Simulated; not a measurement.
# CsH (Fm-3m): phonons against volume, part 2 of 4

Which modes of CsH drive its thermal expansion?

DFT PBEsol, scalar-relativistic, plane waves, PAW.

So far. Step 2 (Probe on a coarse mesh): The start is under -0.52 GPa at this level and looks like an insulator or semiconductor on this mesh. Step 4 (Relaxing to small residual forces and stress): The residual pressure is 0.0097 GPa, small enough for phonons.

The database entry behind the starting cell differs from later determinations by our own check (0.1 to 0.3 % short, probably kX units), so it need not match the best structure at ambient conditions.

## 5. Lattice dynamics at this volume, V/V0 1

Phonons at this volume give one point of F(V, T); meshes stay fixed along the series.

input.yaml reads:

```yaml
crystal:
  lattice:
    - [0.0, 3.1261165417, 3.1261165417]
    - [3.1261165417, 0.0, 3.1261165417]
    - [3.1261165417, 3.1261165417, 0.0]
  atoms:
    - { symbol: Cs, position: [0.0, 0.0, 0.0] }
    - { symbol: H, position: [0.5, 0.5, 0.5] }
kpoints:
  mp_grid: { grid: [8, 8, 8] }
hamiltonian:
  xc: pbesol
scf:
  occupations: { method: fixed }
output:
  eigenvalues: true
phonons:
  method: dfpt
  dielectric: true
  rigid_motions: translations
  qmesh: [4, 4, 4]
  temperatures: { t_max: 1000, t_step: 50 }
  qpath:
    path:
      - [[0.0, 0.0, 0.0], [0.5, 0.0, 0.5], [0.625, 0.25, 0.625]]
      - [[0.375, 0.375, 0.75], [0.0, 0.0, 0.0], [0.5, 0.5, 0.5], [0.5, 0.25, 0.75], [0.5, 0.0, 0.5]]
    npoints: 10
```

Launch:

```bash
dft run input.yaml --threads 2 --pin off --max-ram 5120MiB --backend cpu --events-out ev --progress --plain --runs-dir out
```

Numbers of over 12 decimals in the logs are rounded to 6 here.

Output:

```text
[...]
Crystal: 2 atoms, lattice volume = 61.101 Å³
Basis set: ecut = 420 eV, 1243 PW (Γ), exchange–correlation on 60×60×60 points (8 copies of the dense FFT grid, shifted against one another)
Bands: 9, of which v1, the nominal top of the filled ones, is band 5 counted from 1 (4 counted from 0)
Symmetry: 48 space group operations
k-points: 59 of 512 (irreducible under 8 space group operations, time reversal used)
[...]
SCF iter   1: F=—  HF=-5601.803620 eV  |F-HF|=—  |Δ(HF+E_count)|=         —  Δρ=4.45e-3  dr2=1.22e-2  ethr=1.77e-3  ⟨swp⟩=4.2  Hψ=3377  notcnv=0  defer=108
[...]
SCF iter   7: F=-5601.799763 eV  HF=-5601.799763 eV  |F-HF|=3.64e-12  |Δ(HF+E_count)|=  7.17e-10  Δρ=1.18e-7  dr2=8.34e-12  ethr=1.00e-12  ⟨swp⟩=8.8  Hψ=3705  notcnv=0
SCF 1 converged in 7 iterations: F = -5601.799763 eV  dr2 = 8.34e-12
[...]
DFPT response loops at Γ: preconditioner auto → none (the input reference at scf.mixing.eps_inf says where Resta's filter doesn't serve); β = 0.50; Broyden in place of MSR1
── the response to a field inside a basis, on 8×8×8 k-points: an SCF that follows is theirs, and a resumed run solves both again ──
Bands: 6, of which v1, the nominal top of the filled ones, is band 5 counted from 1 (4 counted from 0)
k-points: 60 of 512 (irreducible under 12 space group operations)
[...]
Eigensolver: Dense (60 Hₖ)
SCF iter   1: F=—  HF=-5601.799569 eV  |F-HF|=—  |Δ(HF+E_count)|=         —  Δρ=1.39e-4  dr2=1.90e-6  ethr=1.00e-1
[...]
SCF iter   3: F=-5601.799572 eV  HF=-5601.799572 eV  |F-HF|=2.29e-9  |Δ(HF+E_count)|=   1.01e-6  Δρ=5.98e-6  dr2=1.03e-8  ethr=4.54e-9
SCF 1 converged in 3 iterations: F = -5601.799572 eV  dr2 = 1.03e-8
[...]
NSCF: frozen V_eff on 29 k-points
[...]
DFPT response loops at q = (0, 0, -0.5) (fractional): preconditioner auto → Resta (q_TF=auto, 2.018 Å⁻¹)  ε∞=5.4 (no band partly filled); β = 1.00, the filter's whole step (`scf.mixing.beta` (0.50) is not read by the response loops at its default; to damp them type it under 1.00, their step now; it binds the ground state too); Broyden in place of MSR1
[...]
SCF converged after 7 iterations
Free energy (F): -5601.799763 eV
[...]
Internal energy: -5601.799763 eV  (E = F + TS)
E sigma→0 (E₀):  -5601.799763 eV
Fermi energy:    3.711754 eV
[...]
--- Band table (eV; the first three rows and the last of 59) ---
[...]
--- Phonons (Γ-DFPT): 2 representative perturbations + reference, on 59 of 512 k-points (Σ response iterations 6) ---
  k mesh reduced under 8 symmetry operations, with k and −k counted as one. Each operation leaves every solved perturbation unchanged. A smaller set is not considered because the run solves the response to a homogeneous field
  ASR residual: 1.339e-4 → 0.000e0 eV/Å²; symmetrization residual: 2.108e-7 eV/Å²
  ASR residual per site (eV/Å²): 1.34e-4 8.51e-5
  Γ frequencies (cm⁻¹): 0.00 0.00 0.00 402.09 402.09 402.09
  ε∞ (high-frequency dielectric tensor):
        3.295789     0.000000     0.000000
        0.000000     3.295789    -0.000000
        0.000000    -0.000000     3.295789
  ε⁰ (static dielectric tensor: ions relaxed, cell fixed):
        9.688527    -0.000000     0.000000
       -0.000000     9.688527    -0.000000
        0.000000    -0.000000     9.688527
  ε⁰ − ε∞ (ionic part):
        6.392738    -0.000000     0.000000
       -0.000000     6.392738     0.000000
        0.000000     0.000000     6.392738
  softest optical mode at Γ: 402.09 cm⁻¹; the repairs (sum rule, projections) moved no ω² at Γ by more than (4.83 cm⁻¹)²
  Born effective charges Z* (e; rows j = field, columns β = displacement):
    site 0:
         1.13311    0.00000    0.00000
        -0.00000    1.13311   -0.00000
        -0.00000   -0.00000    1.13311
    site 1:
        -1.13311   -0.00000   -0.00000
         0.00000   -1.13311    0.00000
         0.00000    0.00000   -1.13311
  Z* charge neutrality: 3.393e-4 e pre-enforcement
  solved inside a basis spanned on kpoints, on 8×8×8 k-points, its susceptibility summed on 12×12×12: ε∞ is read to err by 7.2e-3, Z* by 9.6e-3 e (field_mesh: kpoints solves on kpoints); Z* is corrected for what the basis lacks
  optical modes at Γ without the LO–TO term, one row a degenerate level:
      ω (cm⁻¹)  modes    IR ((D/Å)²/amu)
        402.09      3            88.8279
  optical modes at Γ + LO–TO along q̂ = [1.0000, 0.0000, 0.0000]:
      ω (cm⁻¹)  modes    IR ((D/Å)²/amu)
        402.09      2            59.2186
        689.41      1            29.6093
  optical modes at Γ + LO–TO along q̂ = [0.0000, 1.0000, 0.0000]:
      ω (cm⁻¹)  modes    IR ((D/Å)²/amu)
        402.09      2            59.2186
        689.41      1            29.6093
  optical modes at Γ + LO–TO along q̂ = [0.0000, 0.0000, 1.0000]:
      ω (cm⁻¹)  modes    IR ((D/Å)²/amu)
        402.09      2            59.2186
        689.41      1            29.6093
--- Phonons (arbitrary-q DFPT): 8 irreducible q on the 4×4×4 mesh ---
  q = [0.0000, 0.0000, 0.0000] (star 1, of the zone-centre solve; hermiticity 7.09e-7, symmetrization 1.87e-14): -0.00 -0.00 0.00 402.09 402.09 402.09
  q = [0.0000, 0.0000, 0.2500] (star 8, 2 solved perturbations on 288 of 512 k-point pairs; hermiticity 4.51e-7, symmetrization 1.49e-13): 29.99 29.99 45.50 458.89 458.89 694.43
[...]
q = [0.0000, 0.2500, 0.2500] (star 6, 4 solved perturbations in 528 linear systems a pass and spin channel, the states on 164 of 512 k-point pairs; hermiticity 1.29e-7, symmetrization 1.19e-13): 26.22 26.22 55.02 424.66 424.66 636.98
[...]
sum rule: each row above includes the acoustic sum rule's correction from the zone centre's row sums; it moved no ω² by more than (4.79 cm⁻¹)²
  mesh force constants: q→R imaginary residual 3.39e-18; ASR residual 1.339e-4 → 0.000e0 eV/Å²; symmetrization residual 2.220e-16 eV/Å²
  interpolated dispersion: 63 rows × 6 modes
  density of states and harmonic sums: on the 20×20×20 q-mesh, interpolated from the force constants of a 4×4×4 supercell (with the dipole–dipole term)
  largest difference from the sums on the solved wave vectors: F 1.47e-2 eV, S 1.88e-5 and C_V 3.98e-6 eV/K
  zero-point energy: 0.104877 eV/cell   skipped modes (ω ≤ 0): 3   left out of the sums: 6.25e-5 of the cell's modes: C_V's classical limit lies that fraction below 3 k_B per atom; for a crystal, a wire or a layer, F and S can be off by more, and a phonons.interpolated_qmesh denser along its periods is the remedy for the sampling
```

It took 1.7 min on 2 threads of Arm Neoverse V2, shared host; peak memory 0.95 GiB.

This step gave:

- Γ frequencies: 0, 0, 0, 402.1, 402.1, 402.1 cm⁻¹ (negative: imaginary)
- lowest frequency on the path: 0 cm⁻¹
- zero-point energy: 0.1049 eV/cell
- point group: m-3m
- highest frequency: 698.8 cm⁻¹
- Debye temperature from the second moment: 694 K

LO-TO term included. Phonon branches along the path, in cm⁻¹:

```tsv
point	branch 1	branch 2	branch 3	branch 4	branch 5	branch 6
Γ	0	0	0	402	402	689
halfway	26	26	55	425	425	637
X	34	34	61	428	428	489
halfway	36	41	60	440	469	488
U	39	51	56	468	483	550
jump to K	39	51	56	468	483	550
halfway	33	35	51	445	480	675
Γ	0	0	0	402	402	689
halfway	30	30	46	459	459	694
L	38	38	64	506	506	699
halfway	40	47	60	487	493	633
W	46	52	52	468	468	556
halfway	41	41	59	445	486	498
X	34	34	61	428	428	489
```

The phonon branches as a text plot (rows in cm⁻¹):

```
    684 |****                   *********************
    655 |    **              ***                     *
    626 |      *            *                         *
    597 |       *          *                           **
    568 |        *                                       **
    539 |         **     **                                **
    510 |           *   *   ***                *******       *
    480 |            ********  **            **      ************
    451 |              ***   *******       **              *****
    422 |  ************           ***    **                    **
    393 |**                          ****
    364 |
    335 |
    306 |
    277 |
    247 |
    218 |
    189 |
    160 |
    131 |
    102 |
     73 |       *********                      ********       ***
     44 |   ************************      ***********************
     15 |*******                 ***********
         Γ           X  U|K            Γ         L        W     X
```

Tetrahedra on 20 20 20, mean over bins of 10 cm⁻¹. Table of phonon density of states by wavenumber; read off at these points:

```tsv
wavenumber (cm⁻¹)	phonon density of states (1/cm⁻¹/cell)
5	4.6e-4
25	0.0193
35	0.103
55	0.0767
75	0
105	0
125	0
145	0
175	0
195	0
225	0
245	0
275	0
295	0
315	0
345	0
365	0
395	0
415	0.00225
435	0.0168
465	0.0255
485	0.0361
515	0.0016
535	0.00222
565	0.00412
585	0.00453
605	0.00497
635	0.00591
655	0.00688
685	0.0116
705	0
```

Harmonic. Thermo, by row:

```tsv
T (K)	F_vib (meV/atom)	S (J/mol-atom/K)	C_V (J/mol-atom/K)
0	52.44	0	0
50	50.1	10.79	10.87
100	42.22	18.89	12.55
150	30.95	24.35	14.61
200	17.14	28.86	16.84
250	1.14	32.82	18.67
300	-16.8	36.35	20.05
350	-36.48	39.53	21.07
400	-57.72	42.39	21.82
450	-80.37	44.99	22.38
500	-104.3	47.38	22.81
550	-129.4	49.57	23.15
600	-155.7	51.59	23.41
650	-182.9	53.48	23.62
700	-211.1	55.23	23.79
750	-240.1	56.88	23.93
800	-270	58.43	24.05
850	-300.7	59.89	24.15
900	-332.1	61.27	24.23
950	-364.1	62.58	24.3
1000	-396.9	63.83	24.36
```

The modes has structure finer than the step of the table below, so its rows give means over 25 cm⁻¹, whole bins alone (the curve runs from -10 to 730 cm⁻¹). Peaks (cm⁻¹: height): Cs 41.2: 0.100; H 483.2: 0.0350, 678.5: 0.00989.

Phonopy on the run's constants, 15x15x15 mesh, Gaussian sigma 5.3 cm⁻¹. The modes by wavenumber; means over each step; values in 1/cm⁻¹/cell:

```tsv
wavenumber (cm⁻¹)	Cs	H
25	0.0364	9.2e-5
50	0.0736	9.0e-5
75	0.00890	6.4e-6
100	0	0
125	0	0
150	0	0
175	0	0
200	0	0
225	0	0
250	0	0
275	0	0
300	0	0
325	0	0
350	0	0
375	0	4.0e-7
400	2.4e-6	5.8e-4
425	4.0e-5	0.00905
450	6.0e-5	0.0208
475	3.5e-5	0.0301
500	5.9e-6	0.0207
525	0	0.00240
550	0	0.00302
575	0	0.00411
600	0	0.00490
625	0	0.00563
650	5.7e-6	0.00654
675	1.9e-5	0.00857
700	8.8e-6	0.00354
```

Born charge (rows field, columns displacement) (e), principal values of the symmetric part by kind of site:

```tsv
atom	atoms with these values	low	middle	high	mean
Cs1	1	1.13	1.13	1.13	1.13
H2	1	-1.13	-1.13	-1.13	-1.13
```

In full for H2:

```
-1.13  0.00  0.00
 0.00 -1.13  0.00
 0.00  0.00 -1.13
```

ε∞:

```
3.30 0.00 0.00
0.00 3.30 0.00
0.00 0.00 3.30
```

No LO-TO term. Modes at Γ, with each element's share of the kinetic energy:

```tsv
mode	frequency (cm⁻¹)	symmetry	Cs %	H %
1	0.0	T1u	99	1
2	0.0	T1u	99	1
3	0.0	T1u	99	1
4	402.1	T1u	1	99
5	402.1	T1u	1	99
6	402.1	T1u	1	99
```

Displacements in mode 6 (402.1 cm⁻¹), the largest set to 1:
```
Cs1  0.00 -0.01 -0.01
H2   0.00  1.00  0.84
```

No mode is imaginary beyond numerical noise at the solved wavevectors.

## 6. Single point at a scaled cell, V/V0 1.015

Symmetry fixes every atom, so a single point at the scaled cell gives the energy and pressure of this member.

The cell differs from the one that the last finished run ended in (a 4.421 → 4.443 Å, b 4.421 → 4.443 Å, c 4.421 → 4.443 Å).

input.yaml, the sections that differ from step 5:

```yaml
crystal:
  lattice:
    - [0.0, 3.1416696163, 3.1416696163]
    - [3.1416696163, 0.0, 3.1416696163]
    - [3.1416696163, 3.1416696163, 0.0]
  atoms:
    - { symbol: Cs, position: [0.0, 0.0, 0.0] }
    - { symbol: H, position: [0.5, 0.5, 0.5] }
output:
  forces: true
  stress: true
  eigenvalues: true
# kpoints, hamiltonian, scf: as in step 5
# phonons: removed
```

Output:

```text
[...]
Crystal: 2 atoms, lattice volume = 62.017 Å³
Basis set: ecut = 420 eV, 1243 PW (Γ), exchange–correlation on 60×60×60 points (8 copies of the dense FFT grid, shifted against one another)
Bands: 9, of which v1, the nominal top of the filled ones, is band 5 counted from 1 (4 counted from 0)
Symmetry: 48 space group operations
[...]
k-points: 29 of 512
[...]
SCF iter   1: F=—  HF=-5601.803247 eV  |F-HF|=—  |Δ(HF+E_count)|=         —  Δρ=4.40e-3  dr2=1.21e-2  ethr=1.77e-3  ⟨swp⟩=4.2  Hψ=1664  notcnv=0  defer=50
[...]
SCF iter   6: F=-5601.799387 eV  HF=-5601.799387 eV  |F-HF|=5.48e-10  |Δ(HF+E_count)|=   1.15e-8  Δρ=7.68e-7  dr2=3.83e-10  ethr=2.87e-10  ⟨swp⟩=6.0  Hψ=1703  notcnv=0
SCF 1 converged in 6 iterations: F = -5601.799387 eV  dr2 = 3.83e-10
[...]
SCF converged after 6 iterations
Free energy (F): -5601.799387 eV
[...]
Internal energy: -5601.799387 eV  (E = F + TS)
E sigma→0 (E₀):  -5601.799387 eV
Fermi energy:    3.587058 eV
[...]
--- Stress (GPa, compression-positive) ---
       -0.136701       0.000000       0.000000
        0.000000      -0.136701      -0.000000
        0.000000       0.000000      -0.136701
  P = ⅓ Tr σ = -0.1367 GPa (-1.367 kbar)
--- Band table (eV; the first three rows and the last of 29) ---
[...]
```

The job ended after 0.7 s (2 threads; peak memory 0.29 GiB; 1.2 s of CPU time).

Numbers from this step:

```
pressure          : -0.1367 GPa
gap on the k-mesh : 2.086 eV
volume per atom   : 31.01 Å³
```

At this level the gap is 2.09 eV on the k-mesh of the self-consistent run, which can miss the band edges.

## 7. Lattice dynamics at this volume, V/V0 1.015

Phonons at this volume give one point of F(V, T); meshes stay fixed along the series.

input.yaml, the sections that differ from step 6:

```yaml
output:
  eigenvalues: true
phonons:
  method: dfpt
  dielectric: true
  rigid_motions: translations
  qmesh: [4, 4, 4]
  temperatures: { t_max: 1000, t_step: 50 }
  qpath:
    path:
      - [[0.0, 0.0, 0.0], [0.5, 0.0, 0.5], [0.625, 0.25, 0.625]]
      - [[0.375, 0.375, 0.75], [0.0, 0.0, 0.0], [0.5, 0.5, 0.5], [0.5, 0.25, 0.75], [0.5, 0.0, 0.5]]
    npoints: 10
# crystal, kpoints, hamiltonian, scf: as in step 6
```

Output:

```text
[...]
Crystal: 2 atoms, lattice volume = 62.017 Å³
Basis set: ecut = 420 eV, 1243 PW (Γ), exchange–correlation on 60×60×60 points (8 copies of the dense FFT grid, shifted against one another)
Bands: 9, of which v1, the nominal top of the filled ones, is band 5 counted from 1 (4 counted from 0)
Symmetry: 48 space group operations
k-points: 59 of 512 (irreducible under 8 space group operations, time reversal used)
[...]
optical modes at Γ + LO–TO along q̂ = [0.0000, 1.0000, 0.0000]:
      ω (cm⁻¹)  modes    IR ((D/Å)²/amu)
        390.87      2            59.0255
        680.97      1            29.5128
  optical modes at Γ + LO–TO along q̂ = [0.0000, 0.0000, 1.0000]:
      ω (cm⁻¹)  modes    IR ((D/Å)²/amu)
        390.87      2            59.0255
        680.97      1            29.5128
--- Phonons (arbitrary-q DFPT): 8 irreducible q on the 4×4×4 mesh ---
[...]
interpolated dispersion: 63 rows × 6 modes
[...]
[key lines of the parts left out:]
SCF converged after 7 iterations
Free energy (F): -5601.799387 eV
Fermi energy:    3.587034 eV
```

Elapsed: 1.7 min, on 2 threads; peak memory 0.96 GiB; 3.3 min of CPU time.

LO-TO term included. The phonon branches at the labelled points (cm⁻¹):

```tsv
point	branch 1	branch 2	branch 3	branch 4	branch 5	branch 6
Γ	0	0	0	391	391	681
halfway	26	26	54	414	414	628
X	34	34	61	418	418	481
halfway	36	41	60	430	459	481
U	39	50	56	457	475	540
jump to K	39	50	56	457	475	540
halfway	33	34	50	434	468	666
Γ	0	0	0	391	391	681
halfway	29	29	45	447	447	686
L	38	38	64	493	493	690
halfway	39	46	59	476	481	624
W	45	51	51	460	460	545
halfway	41	41	58	435	478	487
X	34	34	61	418	418	481
```

The phonon branches as a text plot (rows in cm⁻¹):

```
    675 |****                   *********************
    646 |    **              ***                     *
    618 |      *            *                         *
    589 |       *          *                           **
    560 |        *                                       *
    532 |         **     **                               ***
    503 |           *   *                       *****        *
    474 |            ************            ***    ****** ******
    445 |              **** ******          *             **** *
    417 |   ************         ****     **                  ***
    388 |***                         *****
    359 |
    330 |
    302 |
    273 |
    244 |
    216 |
    187 |
    158 |
    129 |
    101 |
     72 |       *********                      *********      ***
     43 |   ************************      ***********************
     14 |*******                 ***********
         Γ           X  U|K            Γ         L        W     X
```

No mode is imaginary beyond numerical noise at the solved wavevectors. The highest zone-centre mode (no LO–TO term) moved by -2.8 % for a volume change of +1.5 %.

## 8. A cell at another volume, V/V0 0.985

Symmetry fixes every atom, so a single point at the scaled cell gives the energy and pressure of this member.

The cell differs from the one that the last finished run ended in (a 4.443 → 4.399 Å, b 4.443 → 4.399 Å, c 4.443 → 4.399 Å).

input.yaml, the sections that differ from step 7:

```yaml
crystal:
  lattice:
    - [0.0, 3.1104071482, 3.1104071482]
    - [3.1104071482, 0.0, 3.1104071482]
    - [3.1104071482, 3.1104071482, 0.0]
  atoms:
    - { symbol: Cs, position: [0.0, 0.0, 0.0] }
    - { symbol: H, position: [0.5, 0.5, 0.5] }
output:
  forces: true
  stress: true
  eigenvalues: true
# kpoints, hamiltonian, scf: as in step 7
# phonons: removed
```

Output:

```text
[...]
Crystal: 2 atoms, lattice volume = 60.184 Å³
Basis set: ecut = 420 eV, 1243 PW (Γ), exchange–correlation on 60×60×60 points (8 copies of the dense FFT grid, shifted against one another)
Bands: 9, of which v1, the nominal top of the filled ones, is band 5 counted from 1 (4 counted from 0)
Symmetry: 48 space group operations
[...]
k-points: 29 of 512
[...]
Free energy (F): -5601.799262 eV
[...]
Internal energy: -5601.799262 eV  (E = F + TS)
E sigma→0 (E₀):  -5601.799262 eV
Fermi energy:    3.840945 eV
[...]
--- Stress (GPa, compression-positive) ---
        0.166853       0.000000       0.000000
       -0.000000       0.166853       0.000000
       -0.000000      -0.000000       0.166853
  P = ⅓ Tr σ = 0.1669 GPa (1.669 kbar)
--- Band table (eV; the first three rows and the last of 29) ---
[...]
[key lines of the parts left out:]
SCF converged after 6 iterations
```

It took 0.68 s on 2 threads; peak memory 0.29 GiB; 1.2 s of CPU time.

The run ends at a pressure of 0.17 GPa.

[end of part 2 of 4]

[Logs are printed without paths, hosts, clocks, repeated set-up lines and the standing remarks that a program may print on its own settings, such as how far it seeks lower states.]

[Hosts, paths, dates, database ids (printed as entryN), source tags and the programs' standing remarks are cut or masked in the printed files.]

[A step with changed settings may run another functional than the one named; its input shows which.]

[Pressures of single members of a volume series are the stress at the run's cutoff; with an incomplete basis they can lie off −dE/dV of the same runs, and they are not shown converged.]
